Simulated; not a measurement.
## FeNi (Tetrataenite): parallel and opposed starts

Does FeNi (Tetrataenite) prefer parallel or opposed moments?

Main program and level: unnamed code; LDA; plane-wave spin-polarised DFT, collinear, default PAW files, self-consistent single point.

## 1. The starting structure

The structure is tetragonal, space group P4/mmm (No. 123). Conventional cell: a = 2.533 Å, b = 2.533 Å, c = 3.582 Å, α = 90.00°, β = 90.00°, γ = 90.00°. Nearest to Fe lie 8 Ni at 2.53 Å and 4 Fe at 2.53 Å. Nearest to Ni lie 8 Fe at 2.53 Å and 4 Ni at 2.53 Å. Farther neighbours are not listed.

## 2. Run 1 (ferro ++)

The first start has every moment pointing the same way.

The input, input.yaml:

```yaml
crystal:
  lattice:
    - [2.533, 0.0, 0.0]
    - [0.0, 2.533, 0.0]
    - [0.0, 0.0, 3.582]
  atoms:
    - { symbol: Fe, position: [0.0, 0.0, 0.0], spin: 2.8 }
    - { symbol: Ni, position: [0.5, 0.5, 0.5], spin: 1.0 }
magnetization:
  spin_polarized: true
kpoints:
  mp_grid: { grid: [16, 16, 12] }
hamiltonian:
  xc: lda
scf:
  occupations: { method: fermi_dirac, width: 0.1 }
  lower_state_search: "off"
checkpoint:
  write: ground.run
  compress: false
  write_wavefunctions: false
  write_every: 100000
```

On the command line:

```
$ dft run input.yaml --threads 4 --pin off --max-ram 8192MiB --backend cpu --events-out ev --progress --plain --runs-dir out
```

Numbers of over 12 decimals in the logs are rounded to 6 here.

The log of the run:

```text
Engine: dft, aarch64-unknown-linux-gnu
Pseudopotentials: kind: paw
Pseudopotential: Fe, paw, valence charge 16, recommended cutoff 420 eV (normal), Fe.paw
Pseudopotential: Ni, paw, valence charge 18, recommended cutoff 420 eV (normal), Ni.paw
Functional definition: SPW92
  exchange = slater_x
  correlation = pw_c
Crystal: 2 atoms, lattice volume = 22.982 Å³
Basis set: ecut = 420 eV, 451 PW (Γ)
Bands: 23, of which v1, the nominal top of the filled ones, is band 17 counted from 1 (16 counted from 0)
Symmetry: 16 space group operations
Space group: P4/mmm (ITA 123), of the structure as read, at distance tolerance 2.8e-5 Å
Magnetic group: BNS 123.339 (UNI 999), of the structure as read, at distance tolerance 2.8e-5 Å
k-points: 315 of 3072
Non-local potential: Fe, projectors of the file, l = 0: 3, l = 1: 2, l = 2: 3, l = 3: 1
Non-local potential: Ni, projectors of the file, l = 0: 3, l = 1: 2, l = 2: 3, l = 3: 1
PAW form: soft (Blöchl's): semilocal exchange-correlation on the pseudo side does not see the compensation charge
PAW frozen core: Fe, regenerated for the run's functional, and the local potential with it (the file was generated under x = pbe(κ = 0.804, μ = 0.219515), c = pbe(β = 0.066725))
PAW frozen core: Ni, regenerated for the run's functional, and the local potential with it (the file was generated under x = pbe(κ = 0.804, μ = 0.219515), c = pbe(β = 0.066725))
PAW one-centre angular grid: Fe, 590 points (default); XC on 64 Gauss nodes
PAW one-centre angular grid: Ni, 590 points (default); XC on 64 Gauss nodes
Initial density: superposition of atomic densities (chi_scale 0.1, normalization cell)
Starting moments: Σ|m| = 3.8 μB on 2 of 2 sites
Initial wavefunctions: pseudopotential atomic-orbital guess
Functional: x = slater, c = lda
SCF iter   1: F=—  HF=-10193.291881 eV  |F-HF|=—  |Δ(HF+E_count)|=         —  Δρ=7.31e-2 (↑3.80e-2 ↓7.31e-2)  dr2=1.90e0  dr2_m=2.13e-1  M=3.251 μB ∫|m|=3.326 μB  β_m=0.30  ethr=3.10e-3  ⟨swp⟩=4.7  Hψ=52214  notcnv=0
preconditioner: auto → none  [metal: Δε(μ)=0.004 eV  Ē_g=9.132 eV  σ=0.100 eV  W_gap=0.01  n_scr=6 (ndim 8)  ℏωp=32.9 eV  f_vac=0.000  D(μ)=1.71/eV (n_scr^D=20)  sad-step TF]
SCF iter   2: F=—  HF=-10193.312078 eV  |F-HF|=—  |Δ(HF+E_count)|=   2.02e-2  Δρ=5.19e-2 (↑3.09e-2 ↓5.19e-2)  dr2=1.12e0  dr2_m=5.33e-2  M=3.237 μB ∫|m|=3.342 μB  β_m=0.30  ethr=3.10e-3  ⟨swp⟩=2.2  Hψ=23417  notcnv=0  defer=86
SCF iter   3: F=—  HF=-10193.286792 eV  |F-HF|=—  |Δ(HF+E_count)|=   2.53e-2  Δρ=5.23e-2 (↑1.30e-2 ↓5.23e-2)  dr2=7.61e-1  dr2_m=1.07e-1  M=3.233 μB ∫|m|=3.355 μB  β_m=0.30  ethr=3.10e-3  ⟨swp⟩=2.5  Hψ=21134  notcnv=0  defer=86
SCF iter   4: F=—  HF=-10193.261000 eV  |F-HF|=—  |Δ(HF+E_count)|=   2.58e-2  Δρ=2.21e-2 (↑6.02e-3 ↓2.21e-2)  dr2=1.19e-1  dr2_m=2.56e-2  M=3.228 μB ∫|m|=3.367 μB  β_m=0.30  ethr=2.24e-3  ⟨swp⟩=2.0  Hψ=22286  notcnv=0  defer=91
SCF iter   5: F=—  HF=-10193.253102 eV  |F-HF|=—  |Δ(HF+E_count)|=   7.90e-3  Δρ=7.96e-3 (↑7.96e-3 ↓7.69e-3)  dr2=2.61e-2  dr2_m=5.76e-3  M=3.217 μB ∫|m|=3.370 μB  β_m=0.30  ethr=3.51e-4  ⟨swp⟩=2.0  Hψ=17693  notcnv=0  defer=92
SCF iter   6: F=—  HF=-10193.258530 eV  |F-HF|=—  |Δ(HF+E_count)|=   5.43e-3  Δρ=4.78e-3 (↑4.78e-3 ↓4.08e-3)  dr2=7.79e-4  dr2_m=3.91e-3  M=3.215 μB ∫|m|=3.377 μB  β_m=0.30  ethr=7.68e-5  ⟨swp⟩=1.3  Hψ=14913  notcnv=0  defer=92
Mixer restart at iter 6: flushing history
spin-set hold released at iteration 6 (site moments contracting): the magnetisation degrees of freedom join the quasi-Newton model from the next iteration; the mixer history was flushed
SCF iter   7: F=—  HF=-10193.262117 eV  |F-HF|=—  |Δ(HF+E_count)|=   3.59e-3  Δρ=6.18e-3 (↑3.02e-3 ↓6.18e-3)  dr2=6.33e-3  dr2_m=3.47e-3  M=3.213 μB ∫|m|=3.382 μB  β_m=0.30  ethr=2.29e-6  ⟨swp⟩=2.0  Hψ=19528  notcnv=0  defer=92
SCF iter   8: F=—  HF=-10193.266881 eV  |F-HF|=—  |Δ(HF+E_count)|=   4.76e-3  Δρ=1.18e-2 (↑6.77e-3 ↓1.18e-2)  dr2=6.72e-2  dr2_m=2.82e-3  M=3.209 μB ∫|m|=3.384 μB  β_m=0.03  ethr=2.29e-6  ⟨swp⟩=2.0  Hψ=28180  notcnv=0  defer=92  recentre
SCF iter   9: F=—  HF=-10193.262518 eV  |F-HF|=—  |Δ(HF+E_count)|=   4.36e-3  Δρ=3.10e-3 (↑3.10e-3 ↓3.09e-3)  dr2=4.22e-5  dr2_m=1.99e-3  M=3.212 μB ∫|m|=3.384 μB  β_m=0.06  ethr=2.29e-6  ⟨swp⟩=2.2  Hψ=26448  notcnv=0  defer=92
[...]
SCF iter  12: F=—  HF=-10193.265649 eV  |F-HF|=—  |Δ(HF+E_count)|=   1.73e-4  Δρ=6.89e-4 (↑2.97e-4 ↓6.89e-4)  dr2=5.73e-5  dr2_m=4.71e-5  M=3.209 μB ∫|m|=3.402 μB  β_m=0.89  ethr=5.24e-8  ⟨swp⟩=2.0  Hψ=25457  notcnv=0  defer=91
SCF iter  13: F=—  HF=-10193.265661 eV  |F-HF|=—  |Δ(HF+E_count)|=   1.15e-5  Δρ=4.26e-4 (↑2.41e-4 ↓4.26e-4)  dr2=6.33e-5  dr2_m=5.14e-6  M=3.211 μB ∫|m|=3.405 μB  β_m=0.87  ethr=5.24e-8  ⟨swp⟩=2.2  Hψ=22437  notcnv=0  defer=91
SCF iter  14: F=—  HF=-10193.265656 eV  |F-HF|=—  |Δ(HF+E_count)|=   4.93e-6  Δρ=3.78e-5 (↑2.30e-5 ↓3.78e-5)  dr2=3.12e-7  dr2_m=8.53e-8  M=3.211 μB ∫|m|=3.406 μB  β_m=0.82  ethr=5.24e-8  ⟨swp⟩=2.1  Hψ=19048  notcnv=0  defer=91
iter 15 met the thresholds in force, and the SCF goes on: an eigenvalue changes by 1.46 meV, over its tolerance of 0.50 meV (output.eigenvalues, Limitations)
SCF iter  15: F=-10193.265656 eV  HF=-10193.265656 eV  |F-HF|=6.51e-8  |Δ(HF+E_count)|=   1.02e-7  Δρ=1.27e-5 (↑1.02e-5 ↓1.27e-5)  dr2=7.72e-8  dr2_m=1.06e-8  M=3.211 μB ∫|m|=3.406 μB  β_m=0.76  ethr=2.94e-10  ⟨swp⟩=3.0  Hψ=37688  notcnv=0
iter 16 met the thresholds in force, and the SCF goes on: an eigenvalue changes by 0.74 meV, over its tolerance of 0.50 meV (output.eigenvalues, Limitations)
SCF iter  16: F=-10193.265656 eV  HF=-10193.265656 eV  |F-HF|=2.29e-8  |Δ(HF+E_count)|=   8.30e-9  Δρ=6.86e-6 (↑4.81e-6 ↓6.86e-6)  dr2=2.42e-8  dr2_m=6.96e-10  M=3.211 μB ∫|m|=3.406 μB  β_m=1.00  ethr=2.27e-10  ⟨swp⟩=1.0  Hψ=37683  notcnv=0
Mixer restart at iter 16: flushing history
SCF iter  17: F=-10193.265650 eV  HF=-10193.265656 eV  |F-HF|=5.62e-6  |Δ(HF+E_count)|=   3.35e-7  Δρ=1.17e-4 (↑4.72e-5 ↓1.17e-4)  dr2=5.79e-6  dr2_m=2.67e-7  M=3.211 μB ∫|m|=3.406 μB  β_m=1.00  ethr=7.13e-11  ⟨swp⟩=2.1  Hψ=25785  notcnv=0  defer=91  κ⁻¹=1.0e0(r=1)
SCF iter  18: F=-10193.265656 eV  HF=-10193.265656 eV  |F-HF|=3.24e-9  |Δ(HF+E_count)|=   3.36e-7  Δρ=2.28e-6 (↑2.28e-6 ↓2.27e-6)  dr2=3.32e-9  dr2_m=5.81e-11  M=3.211 μB ∫|m|=3.406 μB  ethr=7.13e-11  ⟨swp⟩=1.1  Hψ=42825  notcnv=0
SCF 1 converged in 18 iterations: F = -10193.265656 eV  dr2 = 3.32e-9
  greatest PAW one-centre occupation: 1.003 electrons in one spin orbital (limit 2), on the Fe atom at site 0 (counted from 0), in its partial waves of l = 1
No search for a lower state was made along the close's negative reading: the deck asks for none (scf.lower_state_search: off) (following: asked_to_warn; scf.lower_state_search in the input reference).
SCF converged after 18 iterations
an eigenvalue changed by more than its tolerance at an iteration that met the thresholds in force, so the SCF went on 2 times, its first undamped step at iteration 16: the last check found none over its tolerance
Magnetization: 3.2115 μB (18.6057 up, 15.3943 down)
Absolute magnetization: 3.4065 μB (∫|ρ↑−ρ↓|, with the PAW one-centre terms)
Spin contamination: 0.0623 ħ² per cell (⟨S²⟩ above its minimum at these occupations)
Per-site moments (μB) at R_I (Å): [(2.589251, 1.044833), (0.666847, 1.044833)]
Free energy (F): -10193.265656 eV
Harris-Foulkes:  -10193.265656 eV  (|F-HF|=3.24e-9)
Internal energy: -10193.214496 eV  (E = F + TS)
E sigma→0 (E₀):  -10193.240076 eV
Entropy (-TS):   -0.051159 eV (-25.580 meV/atom)
Fermi energy:    17.360222 eV
--- Per-component energies (eV) ---
  E_band       = -524.488589
  E_kinetic    = 631.432629
  E_local      = -5630.448896  (includes V_loc(G=0)·N_el)
  E_nonlocal   = 861.677352
  E_hartree    = 2348.232101
  E_xc         = -200.915852
  E_vxc        = -260.042960  (∫ρ·V_xc dr)
  E_paw        = -2868.562480  (= ΣΔE_a)
  E_vpaw       = -823.575267  (= ΣTr[D̂ρ^β])
  E_aug_tail   = 0.001178  (compensation charges beyond the density's cutoff)
  E_ewald      = -5335.466184
  E_core_change = 0.835656  (= ΣΔE_core)
  E_smearing   = -0.051159  (= −TS)
  E_closure    = 0.000000  (closes the sum)
  Σ components = -10193.265656   (vs F -10193.265656, Δ=0.00e0)
```

Elapsed: 10 s, on 4 threads of Arm Neoverse V1, shared host; peak memory 0.5 GiB.

The column dr2 measures how far the density is from self-consistency, as an energy; F and HF (Harris–Foulkes) agree once it is small.

Site moment by atom:

| atom | site moment (μB) |
| --- | --- |
| Fe1 | 2.59 |
| Ni2 | 0.67 |

The run ends ferromagnetic, with moments up to 2.59 μB.

## 3. Start 2: antiferro q=(1/2,1/2,1/2) +−+−

Wavevectors q are in fractions of the reciprocal vectors of the first cell as typed.

Opposed moments come next.

This order needs a doubled cell of 4 atoms.

input.yaml, the sections that differ from step 2:

```yaml
crystal:
  lattice:
    - [5.066, 0.0, 0.0]
    - [2.533, 2.533, 0.0]
    - [2.533, 0.0, 3.582]
  atoms:
    - { symbol: Fe, position: [0.0, 0.0, 0.0], spin: 2.8 }
    - { symbol: Fe, position: [0.5, 0.0, 0.0], spin: -2.8 }
    - { symbol: Ni, position: [0.75, 0.5, 0.5], spin: 1.0 }
    - { symbol: Ni, position: [0.25, 0.5, 0.5], spin: -1.0 }
kpoints:
  mp_grid: { grid: [15, 15, 15] }
# magnetization, hamiltonian, scf, checkpoint: as in step 2
```

The log of the run:

```text
[...]
Crystal: 4 atoms, lattice volume = 45.965 Å³
Basis set: ecut = 420 eV, 899 PW (Γ)
Bands: 46, of which v1, the nominal top of the filled ones, is band 34 counted from 1 (33 counted from 0)
Symmetry: 8 space group operations
[...]
k-points: 288 of 3375 (time reversal used)
[...]
Starting moments: Σ|m| = 7.6 μB on 4 of 4 sites
Starting magnetic order: antiferromagnet; a translation exchanges its spin sublattices: spin-degenerate at every k-point
[...]
SCF iter   1: F=—  HF=-20386.520588 eV  |F-HF|=—  |Δ(HF+E_count)|=         —  Δρ=9.63e-2 (↑9.63e-2 ↓9.63e-2)  dr2=8.85e0  dr2_m=1.74e0  M=0.000 μB ∫|m|=5.984 μB  β_m=0.30  ethr=3.10e-3  ⟨swp⟩=4.8  Hψ=42163  notcnv=0  defer=377
[...]
spin=Collinear: Kerker preconditioning applied to the charge; magnetization (m = ρ↑ − ρ↓) channel mixes plain (no charge-response kernel on spin).
SCF iter   2: F=—  HF=-20386.846813 eV  |F-HF|=—  |Δ(HF+E_count)|=   3.26e-1  Δρ=1.12e-1 (↑1.12e-1 ↓1.12e-1)  dr2=1.69e1  dr2_m=7.50e-1  M=0.000 μB ∫|m|=5.377 μB  β_m=0.30  ethr=3.10e-3  ⟨swp⟩=2.9  Hψ=23787  notcnv=0  defer=694
[...]
SCF iter  20: F=-20386.231646 eV  HF=-20386.231646 eV  |F-HF|=2.84e-8  |Δ(HF+E_count)|=   3.71e-8  Δρ=5.17e-6 (↑5.17e-6 ↓5.17e-6)  dr2=3.46e-8  dr2_m=7.25e-10  M=0.000 μB ∫|m|=5.061 μB  ethr=1.47e-10  ⟨swp⟩=1.8  Hψ=31003  notcnv=0
SCF 1 converged in 20 iterations: F = -20386.231646 eV  dr2 = 3.46e-8
[...]
SCF converged after 20 iterations
Magnetization: 0.0000 μB (34.0000 up, 34.0000 down)
Absolute magnetization: 5.1169 μB (∫|ρ↑−ρ↓|, with the PAW one-centre terms)
[...]
Per-site moments (μB) at R_I (Å): [(2.413140, 1.044833), (-2.413140, 1.044833), (4.203700629209332e-6, 1.044833), (-4.203700629209329e-6, 1.044833)]
Free energy (F): -20386.231646 eV
[...]
Internal energy: -20386.063812 eV  (E = F + TS)
E sigma→0 (E₀):  -20386.147729 eV
Entropy (-TS):   -0.167834 eV (-41.959 meV/atom)
Fermi energy:    17.499334 eV
[...]
```

The job ended after 27 s (4 threads; peak memory 0.88 GiB; 1.8 min of CPU time).

Site moment by atom:

| atom | site moment (μB) |
| --- | --- |
| Fe1 | 2.41 |
| Fe2 | -2.41 |
| Ni3 | 0.00 |
| Ni4 | 0.00 |

The run ends antiferromagnetic, with moments up to 2.41 μB; some typed moments fell under 0.15 μB, 74.9 meV an atom above the first run in free energy.

## 4. Order 3, typed as antiferro q=(0,1/2,1/2) +−+−

The density is converged from the given moments; the state reached depends on that start.

The cell is doubled to 4 atoms to hold this order.

This run holds the same structure in another cell (a 5.066 → 2.533 Å, b 3.582 → 5.066 Å, α 65.9 → 54.7°, β 54.7 → 90.0°, γ 45.0 → 90.0°).

input.yaml, the sections that differ from step 3:

```yaml
crystal:
  lattice:
    - [2.533, 0.0, 0.0]
    - [0.0, 5.066, 0.0]
    - [0.0, 2.533, 3.582]
  atoms:
    - { symbol: Fe, position: [0.0, 0.0, 0.0], spin: 2.8 }
    - { symbol: Fe, position: [0.0, 0.5, 0.0], spin: -2.8 }
    - { symbol: Ni, position: [0.5, 0.0, 0.5], spin: 1.0 }
    - { symbol: Ni, position: [0.5, 0.5, 0.5], spin: -1.0 }
kpoints:
  mp_grid: { grid: [15, 9, 11] }
# magnetization, hamiltonian, scf, checkpoint: as in step 3
```

The log of the run:

```text
[...]
Crystal: 4 atoms, lattice volume = 45.965 Å³
Basis set: ecut = 420 eV, 907 PW (Γ)
Bands: 46, of which v1, the nominal top of the filled ones, is band 34 counted from 1 (33 counted from 0)
Symmetry: 4 space group operations
[...]
k-points: 400 of 1485
[...]
Starting moments: Σ|m| = 7.6 μB on 4 of 4 sites
[...]
Absolute magnetization: 5.0041 μB (∫|ρ↑−ρ↓|, with the PAW one-centre terms)
[...]
Per-site moments (μB) at R_I (Å): [(2.343393, 1.044833), (-2.343393, 1.044833), (3.0169872223297615e-5, 1.044833), (-3.0169872223297615e-5, 1.044833)]
Free energy (F): -20386.038235 eV
[...]
Internal energy: -20385.817354 eV  (E = F + TS)
E sigma→0 (E₀):  -20385.927795 eV
Entropy (-TS):   -0.220881 eV (-55.220 meV/atom)
Fermi energy:    17.419545 eV
[...]
[key lines of the parts left out:]
SCF converged after 20 iterations
Magnetization: 0.0000 μB (34.0000 up, 34.0000 down)
```

Elapsed: 22 s, on 4 threads; peak memory 1.1 GiB; 84 s of CPU time.

Site moment by atom:

| atom | site moment (μB) |
| --- | --- |
| Fe1 | 2.34 |
| Fe2 | -2.34 |
| Ni3 | 0.00 |
| Ni4 | 0.00 |

The run ends antiferromagnetic, with moments up to 2.34 μB; some typed moments fell under 0.15 μB, 123 meV an atom above the first run in free energy.

## 5. Run 4 (antiferro q=(0,1/2,0) +−+−)

The density is converged from the given moments; the state reached depends on that start.

This order needs a doubled cell of 4 atoms.

This run holds the same structure in another cell (c 4.387 → 3.582 Å, α 54.7 → 90.0°).

input.yaml, the sections that differ from step 4:

```yaml
crystal:
  lattice:
    - [2.533, 0.0, 0.0]
    - [0.0, 5.066, 0.0]
    - [0.0, 0.0, 3.582]
  atoms:
    - { symbol: Fe, position: [0.0, 0.0, 0.0], spin: 2.8 }
    - { symbol: Fe, position: [0.0, 0.5, 0.0], spin: -2.8 }
    - { symbol: Ni, position: [0.5, 0.25, 0.5], spin: 1.0 }
    - { symbol: Ni, position: [0.5, 0.75, 0.5], spin: -1.0 }
kpoints:
  mp_grid: { grid: [16, 8, 12] }
# magnetization, hamiltonian, scf, checkpoint: as in step 4
```

The log of the run:

```text
[...]
Crystal: 4 atoms, lattice volume = 45.965 Å³
Basis set: ecut = 420 eV, 895 PW (Γ)
Bands: 46, of which v1, the nominal top of the filled ones, is band 34 counted from 1 (33 counted from 0)
Symmetry: 4 space group operations
[...]
k-points: 315 of 1536 (time reversal used)
[...]
Starting moments: Σ|m| = 7.6 μB on 4 of 4 sites
[...]
Absolute magnetization: 5.1606 μB (∫|ρ↑−ρ↓|, with the PAW one-centre terms)
[...]
Per-site moments (μB) at R_I (Å): [(2.419052, 1.044833), (-2.419052, 1.044833), (3.90525561639827e-6, 1.044833), (-3.905255616394474e-6, 1.044833)]
Free energy (F): -20386.257481 eV
[...]
Internal energy: -20386.078437 eV  (E = F + TS)
E sigma→0 (E₀):  -20386.167959 eV
Entropy (-TS):   -0.179043 eV (-44.761 meV/atom)
Fermi energy:    17.441542 eV
[...]
[key lines of the parts left out:]
SCF converged after 22 iterations
Magnetization: 0.0000 μB (34.0000 up, 34.0000 down)
```

Run time: 34 s. Hardware: 4 threads; peak memory 0.92 GiB.

The run ends antiferromagnetic, with moments up to 2.42 μB; some typed moments fell under 0.15 μB, 68.5 meV an atom above the first run in free energy.

## 6. Order 5, typed as antiferro q=(0,0,1/2) +−+−

The cell is doubled to 4 atoms to hold this order.

This run holds the same structure in another cell (b 5.066 → 2.533 Å, c 3.582 → 7.164 Å).

input.yaml, the sections that differ from step 5:

```yaml
crystal:
  lattice:
    - [2.533, 0.0, 0.0]
    - [0.0, 2.533, 0.0]
    - [0.0, 0.0, 7.164]
  atoms:
    - { symbol: Fe, position: [0.0, 0.0, 0.0], spin: 2.8 }
    - { symbol: Fe, position: [0.0, 0.0, 0.5], spin: -2.8 }
    - { symbol: Ni, position: [0.5, 0.5, 0.25], spin: 1.0 }
    - { symbol: Ni, position: [0.5, 0.5, 0.75], spin: -1.0 }
kpoints:
  mp_grid: { grid: [16, 16, 6] }
# magnetization, hamiltonian, scf, checkpoint: as in step 5
```

The log of the run:

```text
[...]
Crystal: 4 atoms, lattice volume = 45.965 Å³
Basis set: ecut = 420 eV, 887 PW (Γ)
Bands: 46, of which v1, the nominal top of the filled ones, is band 34 counted from 1 (33 counted from 0)
Symmetry: 8 space group operations
[...]
k-points: 180 of 1536 (time reversal used)
[...]
Starting moments: Σ|m| = 7.6 μB on 4 of 4 sites
[...]
Absolute magnetization: 5.2337 μB (∫|ρ↑−ρ↓|, with the PAW one-centre terms)
[...]
Per-site moments (μB) at R_I (Å): [(2.446334, 1.044833), (-2.446334, 1.044833), (0.000116858, 1.044833), (-0.000116858, 1.044833)]
Free energy (F): -20386.328806 eV
[...]
Internal energy: -20386.154982 eV  (E = F + TS)
E sigma→0 (E₀):  -20386.241894 eV
Entropy (-TS):   -0.173824 eV (-43.456 meV/atom)
Fermi energy:    17.350757 eV
[...]
[key lines of the parts left out:]
SCF converged after 20 iterations
Magnetization: 0.0000 μB (34.0000 up, 34.0000 down)
```

Elapsed: 18 s, on 4 threads; peak memory 0.66 GiB.

The run ends antiferromagnetic, with moments up to 2.45 μB; some typed moments fell under 0.15 μB, 50.6 meV an atom above the first run in free energy.

## 7. The states side by side

Lowest of the starts tried; no proof of the ground state; «order kept» is no where a typed moment turned over or fell under 0.15 μB. Ranking, by row:

| typed order | final state | order kept | energy over the lowest (meV an atom) | energy (meV a magnetic atom) | largest moment (μB) | net moment (μB a cell) | atoms |
| --- | --- | --- | --- | --- | --- | --- | --- |
| ferro ++ | ferromagnetic | yes | 0 | 0 | 2.589 | 3.211 | 2 |
| antiferro q=(0,0,1/2) +-+- | antiferromagnetic | no | 50.63 | 50.63 | 2.446 | 0 | 4 |
| antiferro q=(0,1/2,0) +-+- | antiferromagnetic | no | 68.46 | 68.46 | 2.419 | 0 | 4 |
| antiferro q=(1/2,1/2,1/2) +-+- | antiferromagnetic | no | 74.92 | 74.92 | 2.413 | 0 | 4 |
| antiferro q=(0,1/2,1/2) +-+- | antiferromagnetic | no | 123.3 | 123.3 | 2.343 | 0 | 4 |

## 8. Results

```yaml
lowest_state_found: ferromagnetic (typed ferro ++)
largest_site_moment_in_that_state: 2.59 μB
net_moment_a_cell_in_that_state: 3.21 μB
next_state: antiferromagnetic, 50.6 meV a magnetic atom higher
```

What this shows: Of the runs that finished, the ferromagnetic state from the start «ferro ++» lies lowest, with moments up to 2.59 μB, 51 meV a magnetic atom below the next, an antiferromagnetic state. 4 of 5 starts lost or turned typed moments, so their energies belong to the state reached, not the one typed. These are free energies at a smearing of 0.1 eV; extrapolated to zero width the step to the next state is 59.6 meV a magnetic atom.

Caveats: The k meshes of the cells are not all equivalent, which blurs small differences. Only free energies at a smearing of 0.1 eV are compared; with states at the Fermi level the differences shift at zero width. Only 5 distinct collinear end states were compared; further patterns, canted and longer-period orders are not in the ranking. The cell is a database entry; whether it is the phase that this substance takes at low temperature was not checked, so the results belong to this structure alone. The program's own search for lower states was off in the run that this rests on.

[Logs and program files are shortened in this print: banners, set-up blocks, solver, clock and traceback lines can be left out without a mark of their own.]

[Logs are printed without paths, hosts, clocks, repeated set-up lines and the standing remarks that a program may print on its own settings, such as how far it seeks lower states.]

[Hosts, paths, dates, database ids (printed as entryN), source tags and the programs' standing remarks are cut or masked in the printed files.]

[Where a cell is said to come from a database of computed structures, the database is the Materials Project.]
